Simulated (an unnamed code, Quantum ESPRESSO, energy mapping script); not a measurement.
# VCl2O: exchange couplings from total energies

How strongly do the moments of VCl2O couple under LDA+U (3.52 eV), QE, GBRV? The plan is to run several orders and fit a Heisenberg model.

Program: Quantum ESPRESSO 7.5. Level of theory: LDA with U = 3.52 eV on V d, ortho-atomic projectors; plane waves, U on orthogonalised atomic orbitals unless named otherwise, collinear spin, no spin–orbit coupling. Results are calculated unless marked as measured.

## Step 1: The structure

Symmetry: Immm, No. 71, orthorhombic system. The conventional cell has a = 3.518 Å, b = 3.642 Å, c = 13.089 Å, α = 90.00°, β = 90.00°, γ = 90.00°. Nearest to V lie 2 O at 1.82 Å and 4 Cl at 2.42 Å. Cl has 2 V at 2.42 Å nearest. O has 2 V at 1.82 Å nearest. Farther neighbours and most contacts between anions are not listed.

The cell comes from a database of computed structures, and need not be the one that the compound takes in experiment.

The U corrects the self-interaction that lets semilocal functionals spread d and f electrons too far. Its value here is typed, not computed. These runs use Quantum ESPRESSO.

## Step 2: Parallel start in cell A (8 atoms)

Each cell gets its own parallel run on the same mesh, so that most of the mesh error cancels in the differences.

The potential files are GBRV's for LDA; pw.x takes the functional from them.

pw.in

```
&control
  calculation = 'scf'
  prefix = 'pw'
  outdir = './tmp/'
  pseudo_dir = './pseudo/'
  verbosity = 'low'
/
&system
  ibrav = 0
  nat = 8
  ntyp = 3
  ecutwfc = 45
  ecutrho = 360
  nbnd = 48
  occupations = 'smearing'
  smearing = 'fd'
  degauss = 0.00367493
  nspin = 2
  starting_magnetization(1) = 0.1538
/
&electrons
  conv_thr = 2.0e-08
  electron_maxstep = 120
  mixing_beta = 0.3
  mixing_mode = 'plain'
/
ATOMIC_SPECIES
  V 50.9415 V.upf
  Cl 35.4500 Cl.upf
  O 15.9990 O.upf
CELL_PARAMETERS angstrom
  0.00000000 -3.64216000 0.00000000
  -1.75894400 1.82108000 -6.54454900
  7.03577600 0.00000000 0.00000000
ATOMIC_POSITIONS crystal
  V 0.50000000 0.00000000 0.00000000
  V 0.50000000 0.00000000 0.50000000
  Cl 0.37281800 0.74563600 0.68640900
  Cl 0.37281800 0.74563600 0.18640900
  Cl 0.62718200 0.25436400 0.81359100
  Cl 0.62718200 0.25436400 0.31359100
  O 0.00000000 0.00000000 0.00000000
  O 0.00000000 0.00000000 0.50000000
K_POINTS automatic
  7 7 4 0 0 0
HUBBARD {ortho-atomic}
U V-3d 3.52
```

Launch:

```
OMP_NUM_THREADS=1 mpirun -n 4 pw.x -nk 4 -in pw.in > pw.out
```

Log:

```text
Program PWSCF v.7.5 starts
[...]
unit-cell volume          =    1131.7418 (a.u.)^3
     number of atoms/cell      =            8
[...]
number of electrons       =        66.00
     number of Kohn-Sham states=           48
     kinetic-energy cutoff     =      45.0000  Ry
     charge density cutoff     =     360.0000  Ry
     scf convergence threshold =      2.0E-08
[...]
Exchange-correlation= SLA  PZ   NOGX NOGC
[...]
Hubbard projectors: ortho-atomic
     Hubbard parameters of DFT+U (Dudarev formulation) in eV:
[...]
atomic species   magnetization
[...]
4 Sym. Ops., with inversion, found
[...]
number of k points=    60  Fermi-Dirac smearing, width (Ry)=  0.0037
[...]
Number of occupied Hubbard levels =    6.0000
     Atomic wfc used for Hubbard projectors are orthogonalized
[...]
iteration #  1     ecut=    45.00 Ry     beta= 0.30
[...]
Number of occupied Hubbard levels =    4.9256
[...]
total energy              =    -487.41572730 Ry
     estimated scf accuracy    <       2.18161647 Ry
     total magnetization       =     2.00 Bohr mag/cell
     absolute magnetization    =     3.34 Bohr mag/cell
     iteration #  2     ecut=    45.00 Ry     beta= 0.30
[...]
total energy              =    -487.70952389 Ry
     estimated scf accuracy    <       1.80685587 Ry
     total magnetization       =     2.21 Bohr mag/cell
     absolute magnetization    =     5.15 Bohr mag/cell
     iteration #  3     ecut=    45.00 Ry     beta= 0.30
[...]
total energy              =    -487.99147858 Ry
     estimated scf accuracy    <       0.27470756 Ry
     total magnetization       =     2.00 Bohr mag/cell
     absolute magnetization    =     3.43 Bohr mag/cell
     iteration #  4     ecut=    45.00 Ry     beta= 0.30
[...]
total energy              =    -488.02711833 Ry
     estimated scf accuracy    <       0.09381195 Ry
     total magnetization       =     2.00 Bohr mag/cell
     absolute magnetization    =     3.66 Bohr mag/cell
     iteration #  5     ecut=    45.00 Ry     beta= 0.30
[...]
total energy              =    -488.03851385 Ry
     estimated scf accuracy    <       0.02574755 Ry
     total magnetization       =     2.00 Bohr mag/cell
     absolute magnetization    =     3.70 Bohr mag/cell
     iteration #  6     ecut=    45.00 Ry     beta= 0.30
[...]
total energy              =    -488.04386914 Ry
     estimated scf accuracy    <       0.00365190 Ry
     total magnetization       =     2.00 Bohr mag/cell
     absolute magnetization    =     3.46 Bohr mag/cell
     iteration #  7     ecut=    45.00 Ry     beta= 0.30
[...]
total energy              =    -488.04420763 Ry
     estimated scf accuracy    <       0.00217355 Ry
     total magnetization       =     2.00 Bohr mag/cell
     absolute magnetization    =     3.33 Bohr mag/cell
     iteration #  8     ecut=    45.00 Ry     beta= 0.30
[...]
total energy              =    -488.04440505 Ry
     estimated scf accuracy    <       0.00086973 Ry
     total magnetization       =     2.00 Bohr mag/cell
     absolute magnetization    =     3.31 Bohr mag/cell
     iteration #  9     ecut=    45.00 Ry     beta= 0.30
[...]
total energy              =    -488.04467342 Ry
     estimated scf accuracy    <       0.00017654 Ry
     total magnetization       =     2.00 Bohr mag/cell
     absolute magnetization    =     3.26 Bohr mag/cell
     iteration # 10     ecut=    45.00 Ry     beta= 0.30
[...]
total energy              =    -488.04487011 Ry
     estimated scf accuracy    <       0.00009518 Ry
     total magnetization       =     2.00 Bohr mag/cell
     absolute magnetization    =     3.14 Bohr mag/cell
     iteration # 11     ecut=    45.00 Ry     beta= 0.30
[...]
total energy              =    -488.04489521 Ry
     estimated scf accuracy    <       0.00003846 Ry
     total magnetization       =     2.00 Bohr mag/cell
     absolute magnetization    =     3.10 Bohr mag/cell
     iteration # 12     ecut=    45.00 Ry     beta= 0.30
[...]
total energy              =    -488.04491872 Ry
     estimated scf accuracy    <       0.00000265 Ry
     total magnetization       =     2.00 Bohr mag/cell
     absolute magnetization    =     3.06 Bohr mag/cell
     iteration # 13     ecut=    45.00 Ry     beta= 0.30
[...]
total energy              =    -488.04492147 Ry
     estimated scf accuracy    <       0.00000076 Ry
     total magnetization       =     2.00 Bohr mag/cell
     absolute magnetization    =     3.05 Bohr mag/cell
     iteration # 14     ecut=    45.00 Ry     beta= 0.30
[...]
total energy              =    -488.04492189 Ry
     estimated scf accuracy    <       0.00000021 Ry
     total magnetization       =     2.00 Bohr mag/cell
     absolute magnetization    =     3.05 Bohr mag/cell
     iteration # 15     ecut=    45.00 Ry     beta= 0.30
[...]
total energy              =    -488.04492197 Ry
     estimated scf accuracy    <       0.00000003 Ry
     total magnetization       =     2.00 Bohr mag/cell
     absolute magnetization    =     3.04 Bohr mag/cell
     iteration # 16     ecut=    45.00 Ry     beta= 0.30
[...]
Magnetic moment per site  (integrated on atomic sphere of radius R)
     atom   1 (R=0.206)  charge=  9.1883  magn=  0.8835
     atom   2 (R=0.206)  charge=  9.1877  magn=  0.8834
     atom   3 (R=0.274)  charge=  5.2554  magn= -0.0401
     atom   4 (R=0.274)  charge=  5.2553  magn= -0.0400
     atom   5 (R=0.274)  charge=  5.2553  magn= -0.0400
     atom   6 (R=0.274)  charge=  5.2554  magn= -0.0401
     atom   7 (R=0.206)  charge=  5.0140  magn= -0.1406
     atom   8 (R=0.206)  charge=  5.0146  magn= -0.1406
     End of self-consistent calculation
     =================== HUBBARD OCCUPATIONS ===================
     ------------------------ ATOM    1 ------------------------
     Tr[ns(  1)] (up, down, total) =   2.28761  1.02468  3.31230
     Atomic magnetic moment for atom   1 =   1.26293
     SPIN  1
     eigenvalues:
       0.287  0.295  0.336  0.377  0.993
     eigenvectors (columns):
      -0.000  0.000 -0.000  0.492 -0.871
       0.000 -0.000  1.000  0.000  0.000
       1.000  0.000 -0.000  0.000  0.000
      -0.000  0.000 -0.000  0.871  0.492
      -0.000  1.000  0.000 -0.000 -0.000
     occupation matrix ns (before diag.):
       0.844 -0.000 -0.000 -0.264  0.000
      -0.000  0.336 -0.000  0.000  0.000
      -0.000 -0.000  0.287  0.000  0.000
      -0.264  0.000  0.000  0.526 -0.000
[...]
SPIN  2
     eigenvalues:
[...]
eigenvectors (columns):
[...]
occupation matrix ns (before diag.):
[...]
------------------------ ATOM    2 ------------------------
     Tr[ns(  2)] (up, down, total) =   2.28761  1.02469  3.31230
     Atomic magnetic moment for atom   2 =   1.26292
     SPIN  1
     eigenvalues:
[...]
eigenvectors (columns):
[...]
occupation matrix ns (before diag.):
[...]
SPIN  2
     eigenvalues:
[...]
eigenvectors (columns):
[...]
occupation matrix ns (before diag.):
       0.118 -0.000 -0.000  0.110  0.000
      -0.000  0.260 -0.000 -0.000  0.000
      -0.000 -0.000  0.191  0.000  0.000
       0.110 -0.000  0.000  0.261 -0.000
       0.000  0.000  0.000 -0.000  0.195
     Number of occupied Hubbard levels =    6.6246
     Number of k-points >= 100: set verbosity='high' to print the bands.
     the Fermi energy is     2.8555 ev
!    total energy              =    -488.04492198 Ry
     estimated scf accuracy    <       0.00000001 Ry
     smearing contrib. (-TS)   =      -0.00000126 Ry
     internal energy E=F+TS    =    -488.04492072 Ry
     The total energy is F=E-TS. E is the sum of the following terms:
     one-electron contribution =    -381.84136410 Ry
     hartree contribution      =     208.40528229 Ry
     xc contribution           =     -90.12170659 Ry
     ewald contribution        =    -224.91513209 Ry
     Hubbard energy            =       0.42799978 Ry
     total magnetization       =     2.00 Bohr mag/cell
     absolute magnetization    =     3.04 Bohr mag/cell
     convergence has been achieved in  16 iterations
=------------------------------------------------------------------------------=
   JOB DONE.
=------------------------------------------------------------------------------=
```

Elapsed: 4.3 min, on 4 MPI ranks of Arm Neoverse V1, shared host; peak memory 1.5 GiB; 17 min of CPU time.

Spin moment in the sphere by atom:

```tsv
atom	spin moment in the sphere (μB)
V1	0.883
V2	0.883
Cl3	-0.040
Cl4	-0.040
Cl5	-0.040
Cl6	-0.040
O7	-0.141
O8	-0.141
```

The run ends ferromagnetic.

## Step 3: Compensated +− start in cell A (8 atoms)

This order reverses 2 of the 2 neighbours at 3.52 Å, 0 of the 2 neighbours at 3.64 Å and 4 of the 4 neighbours at 5.06 Å, counted for an average magnetic atom.

pw.in, as its differences from that of step 2:

```diff
@@ -10,6 +10,6 @@
   nat = 8
-  ntyp = 3
+  ntyp = 4
   ecutwfc = 45
   ecutrho = 360
-  nbnd = 48
+  nbnd = 46
   occupations = 'smearing'
@@ -19,2 +19,3 @@
   starting_magnetization(1) = 0.1538
+  starting_magnetization(2) = -0.1538
 /
@@ -27,3 +28,4 @@
 ATOMIC_SPECIES
-  V 50.9415 V.upf
+  V1 50.9415 V.upf
+  V2 50.9415 V.upf
   Cl 35.4500 Cl.upf
@@ -35,4 +37,4 @@
 ATOMIC_POSITIONS crystal
-  V 0.50000000 0.00000000 0.00000000
-  V 0.50000000 0.00000000 0.50000000
+  V1 0.50000000 0.00000000 0.00000000
+  V2 0.50000000 0.00000000 0.50000000
   Cl 0.37281800 0.74563600 0.68640900
@@ -46,2 +48,3 @@
 HUBBARD {ortho-atomic}
-U V-3d 3.52
+U V1-3d 3.52
+U V2-3d 3.52
```

Log:

```text
[banner, memory and clock lines left out]
Program PWSCF v.7.5 starts
[...]
unit-cell volume          =    1131.7418 (a.u.)^3
     number of atoms/cell      =            8
[...]
number of electrons       =        66.00
     number of Kohn-Sham states=           46
     kinetic-energy cutoff     =      45.0000  Ry
     charge density cutoff     =     360.0000  Ry
     scf convergence threshold =      2.0E-08
[...]
Exchange-correlation= SLA  PZ   NOGX NOGC
[...]
Hubbard projectors: ortho-atomic
     Hubbard parameters of DFT+U (Dudarev formulation) in eV:
[...]
atomic species   magnetization
[...]
4 Sym. Ops., with inversion, found
[...]
number of k points=    60  Fermi-Dirac smearing, width (Ry)=  0.0037
[...]
Number of occupied Hubbard levels =    6.0000
     Atomic wfc used for Hubbard projectors are orthogonalized
[...]
iteration #  1     ecut=    45.00 Ry     beta= 0.30
[...]
Number of occupied Hubbard levels =    4.9283
[...]
total energy              =    -487.41919785 Ry
     estimated scf accuracy    <       2.15159468 Ry
     total magnetization       =     0.00 Bohr mag/cell
     absolute magnetization    =     3.10 Bohr mag/cell
     iteration #  2     ecut=    45.00 Ry     beta= 0.30
[...]
total energy              =    -487.72800936 Ry
     estimated scf accuracy    <       1.66133181 Ry
     total magnetization       =    -0.00 Bohr mag/cell
     absolute magnetization    =     4.73 Bohr mag/cell
     iteration #  3     ecut=    45.00 Ry     beta= 0.30
[...]
total energy              =    -488.00076097 Ry
     estimated scf accuracy    <       0.29169858 Ry
     total magnetization       =     0.00 Bohr mag/cell
     absolute magnetization    =     3.23 Bohr mag/cell
[...]
total energy              =    -488.04462032 Ry
[...]
iteration # 15     ecut=    45.00 Ry     beta= 0.30
[...]
total energy              =    -488.04462047 Ry
     estimated scf accuracy    <       0.00000014 Ry
     total magnetization       =     0.00 Bohr mag/cell
     absolute magnetization    =     2.91 Bohr mag/cell
     iteration # 16     ecut=    45.00 Ry     beta= 0.30
[...]
Magnetic moment per site  (integrated on atomic sphere of radius R)
     atom   1 (R=0.206)  charge=  9.1873  magn=  0.8613
     atom   2 (R=0.206)  charge=  9.1866  magn= -0.8612
     atom   3 (R=0.274)  charge=  5.2555  magn= -0.0003
[...]
atom   7 (R=0.206)  charge=  5.0140  magn= -0.1306
     atom   8 (R=0.206)  charge=  5.0145  magn=  0.1306
     End of self-consistent calculation
     =================== HUBBARD OCCUPATIONS ===================
     ------------------------ ATOM    1 ------------------------
     Tr[ns(  1)] (up, down, total) =   2.27343  1.03919  3.31262
     Atomic magnetic moment for atom   1 =   1.23424
     SPIN  1
     eigenvalues:
       0.286  0.293  0.336  0.367  0.991
     eigenvectors (columns):
       0.000  0.000  0.001  0.482 -0.876
      -0.000 -0.000  1.000 -0.001  0.000
[...]
occupation matrix ns (before diag.):
[...]
SPIN  2
     eigenvalues:
[...]
eigenvectors (columns):
[...]
occupation matrix ns (before diag.):
[...]
------------------------ ATOM    2 ------------------------
     Tr[ns(  2)] (up, down, total) =   1.03919  2.27344  3.31263
     Atomic magnetic moment for atom   2 =  -1.23425
     SPIN  1
     eigenvalues:
[...]
eigenvectors (columns):
[...]
occupation matrix ns (before diag.):
[...]
SPIN  2
     eigenvalues:
[...]
eigenvectors (columns):
[...]
occupation matrix ns (before diag.):
[...]
-0.263  0.000  0.000  0.512 -0.000
       0.000  0.000 -0.000 -0.000  0.293
     Number of occupied Hubbard levels =    6.6253
     Number of k-points >= 100: set verbosity='high' to print the bands.
     the Fermi energy is     2.9605 ev
!    total energy              =    -488.04462053 Ry
     estimated scf accuracy    <          8.3E-09 Ry
     smearing contrib. (-TS)   =      -0.00000009 Ry
     internal energy E=F+TS    =    -488.04462044 Ry
     The total energy is F=E-TS. E is the sum of the following terms:
     one-electron contribution =    -381.81443180 Ry
     hartree contribution      =     208.37244707 Ry
     xc contribution           =     -90.11649366 Ry
     ewald contribution        =    -224.91513209 Ry
     Hubbard energy            =       0.42899004 Ry
     total magnetization       =    -0.00 Bohr mag/cell
     absolute magnetization    =     2.91 Bohr mag/cell
     convergence has been achieved in  16 iterations
```

Elapsed: 4.1 min, on 4 MPI ranks; peak memory 1.5 GiB; 16 min of CPU time.

Spin moment in the sphere by atom:

```tsv
atom	spin moment in the sphere (μB)
V1	0.861
V2	-0.861
Cl3	0.000
Cl4	0.000
Cl5	0.000
Cl6	0.000
O7	-0.131
O8	0.131
```

The run ends antiferromagnetic, 2.05 meV a magnetic atom above the parallel order of its cell, a difference that unlike orbital or electronic states can set, not exchange alone.

## Step 4: Parallel start in cell B (8 atoms)

The parallel order again, as the reference for this cell.

This run holds the same structure in another cell (a 3.642 → 3.518 Å, c 7.036 → 7.284 Å, α 104.5 → 105.0°, γ 105.0 → 104.5°).

pw.in

```
&control
  calculation = 'scf'
  prefix = 'pw'
  outdir = './tmp/'
  pseudo_dir = './pseudo/'
  verbosity = 'low'
/
&system
  ibrav = 0
  nat = 8
  ntyp = 3
  ecutwfc = 45
  ecutrho = 360
  nbnd = 48
  occupations = 'smearing'
  smearing = 'fd'
  degauss = 0.00367493
  nspin = 2
  starting_magnetization(1) = 0.1538
/
&electrons
  conv_thr = 2.0e-08
  electron_maxstep = 120
  mixing_beta = 0.3
  mixing_mode = 'plain'
/
ATOMIC_SPECIES
  V 50.9415 V.upf
  Cl 35.4500 Cl.upf
  O 15.9990 O.upf
CELL_PARAMETERS angstrom
  3.51788800 0.00000000 0.00000000
  -1.75894400 1.82108000 6.54454900
  0.00000000 -7.28432000 0.00000000
ATOMIC_POSITIONS crystal
  V 0.00000000 0.00000000 0.25000000
  V 0.00000000 0.00000000 0.75000000
  Cl 0.62718200 0.25436400 0.81359100
  Cl 0.62718200 0.25436400 0.31359100
  Cl 0.37281800 0.74563600 0.68640900
  Cl 0.37281800 0.74563600 0.18640900
  O 0.00000000 0.00000000 0.50000000
  O 0.00000000 0.00000000 0.00000000
K_POINTS automatic
  7 7 4 0 0 0
HUBBARD {ortho-atomic}
U V-3d 3.52
```

Log:

```text
[banner, memory and clock lines left out]
Program PWSCF v.7.5 starts
[...]
unit-cell volume          =    1131.7418 (a.u.)^3
     number of atoms/cell      =            8
[...]
number of electrons       =        66.00
     number of Kohn-Sham states=           48
     kinetic-energy cutoff     =      45.0000  Ry
     charge density cutoff     =     360.0000  Ry
[...]
The total energy is F=E-TS. E is the sum of the following terms:
     one-electron contribution =    -381.84214295 Ry
     hartree contribution      =     208.40621764 Ry
     xc contribution           =     -90.12189645 Ry
     ewald contribution        =    -224.91513209 Ry
     Hubbard energy            =       0.42799564 Ry
     total magnetization       =     2.00 Bohr mag/cell
     absolute magnetization    =     3.05 Bohr mag/cell
     convergence has been achieved in  17 iterations
[key lines of the parts left out:]
!    total energy              =    -488.04495917 Ry
the Fermi energy is     2.8695 ev
```

The job ended after 4.5 min (4 MPI ranks; peak memory 1.5 GiB; 18 min of CPU time).

The run ends ferromagnetic. For each magnetic atom its energy differs from the parallel run of the first cell by -0.25 meV, an error that one common reference would have brought in.

## Step 5: Order 4: compensated +−, cell B of 8 atoms

This order reverses 0 of the 2 neighbours at 3.52 Å, 2 of the 2 neighbours at 3.64 Å and 4 of the 4 neighbours at 5.06 Å, counted for an average magnetic atom.

pw.in, as its differences from that of step 4:

```diff
@@ -10,6 +10,6 @@
   nat = 8
-  ntyp = 3
+  ntyp = 4
   ecutwfc = 45
   ecutrho = 360
-  nbnd = 48
+  nbnd = 46
   occupations = 'smearing'
@@ -19,2 +19,3 @@
   starting_magnetization(1) = 0.1538
+  starting_magnetization(2) = -0.1538
 /
@@ -27,3 +28,4 @@
 ATOMIC_SPECIES
-  V 50.9415 V.upf
+  V1 50.9415 V.upf
+  V2 50.9415 V.upf
   Cl 35.4500 Cl.upf
@@ -35,4 +37,4 @@
 ATOMIC_POSITIONS crystal
-  V 0.00000000 0.00000000 0.25000000
-  V 0.00000000 0.00000000 0.75000000
+  V1 0.00000000 0.00000000 0.25000000
+  V2 0.00000000 0.00000000 0.75000000
   Cl 0.62718200 0.25436400 0.81359100
@@ -46,2 +48,3 @@
 HUBBARD {ortho-atomic}
-U V-3d 3.52
+U V1-3d 3.52
+U V2-3d 3.52
```

Log:

```text
[banner, memory and clock lines left out]
Program PWSCF v.7.5 starts
[...]
unit-cell volume          =    1131.7418 (a.u.)^3
     number of atoms/cell      =            8
[...]
number of electrons       =        66.00
     number of Kohn-Sham states=           46
     kinetic-energy cutoff     =      45.0000  Ry
     charge density cutoff     =     360.0000  Ry
[...]
The total energy is F=E-TS. E is the sum of the following terms:
     one-electron contribution =    -381.80914689 Ry
     hartree contribution      =     208.36596663 Ry
     xc contribution           =     -90.11412687 Ry
     ewald contribution        =    -224.91513209 Ry
     Hubbard energy            =       0.42841823 Ry
     total magnetization       =     0.00 Bohr mag/cell
     absolute magnetization    =     2.60 Bohr mag/cell
     convergence has been achieved in  16 iterations
[key lines of the parts left out:]
!    total energy              =    -488.04402101 Ry
the Fermi energy is     3.0633 ev
```

Run time: 4.1 min. Hardware: 4 MPI ranks; peak memory 1.5 GiB; 17 min of CPU time.

The run ends antiferromagnetic, 6.38 meV a magnetic atom above the parallel order of its cell, a difference that unlike orbital or electronic states can set, not exchange alone.

(Continued in part 2 of 2.)

[Logs and program files are shortened in this print: banners, set-up blocks, solver, clock and traceback lines can be left out without a mark of their own.]

[Logs are printed without paths, hosts, clocks, repeated set-up lines and the standing remarks that a program may print on its own settings, such as how far it seeks lower states.]

[Hosts, paths, dates, database ids (printed as entryN), source tags and the programs' standing remarks are cut or masked in the printed files.]

[Where a cell is said to come from a database of computed structures, the database is the Materials Project.]
